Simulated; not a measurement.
# Calculated records

```json
{"subject": "Monolayer T-NiO2: surface electronic structure", "lattice_ang": [[2.8043, -0.0, 0.0], [-1.4021, 2.4286, 0.0], [0.0, 0.0, 16.9021]], "atoms": [["O", 0.0, 0.0, 0.5552], ["Ni", 0.6667, 0.3333, 0.5], ["O", 0.3333, 0.6667, 0.4448]], "method": "DFT, r2SCAN+U, plane-wave PAW, default files, scalar-relativistic", "program": "unnamed code", "settings_of_one_run": "cutoff 500 eV, 12×12×1 k-mesh, Fermi-Dirac occupations, smearing width 0.02 eV, collinear spin, photon energies (21.2, 40.8, 600, 1486.7, 5950) eV, gaussian fwhm 0.1 eV, lorentzian fwhm at zero 0.2 eV, lorentzian slope 0.05 eV per eV, sample temperature 300 K, light unpolarised, analyser angle 90 deg from the beam (unpolarised) or the polarisation (linear), emission gaussian fwhm 0.5 eV, emission angle 30 deg from the normal, DOS method Gaussian, spectral half width 0.08 eV, supercell matrix ([1, 0, 0], [0, 1, 0], [0, 0, 1]), paw, starting moments 0 1 0 μB", "cost": "3 runs, 3.6 min in all on 2 threads of Arm Neoverse V2, shared host (the runs of this entry)", "notes": "The program’s warnings: seeded moment not kept, stability check not made and xc potential rough in thin density. The affinity uses the Kohn–Sham gap, which is too small, so the true affinity is lower and the true ionisation potential usually higher.", "results": {"ionisation_potential": "9.06 eV", "electron_affinity_kohn_sham": "7.00 eV"}}
```

[Logs are printed without paths, hosts, clocks, repeated set-up lines and the standing remarks that a program may print on its own settings, such as how far it seeks lower states.]

[Hosts, paths, dates, database ids (printed as entryN), source tags and the programs' standing remarks are cut or masked in the printed files.]

[Maps of the electrostatic potential energy from the program leave out the sawtooth potential of an applied field or a dipole correction, so their vacuum need not be flat; work functions include it.]
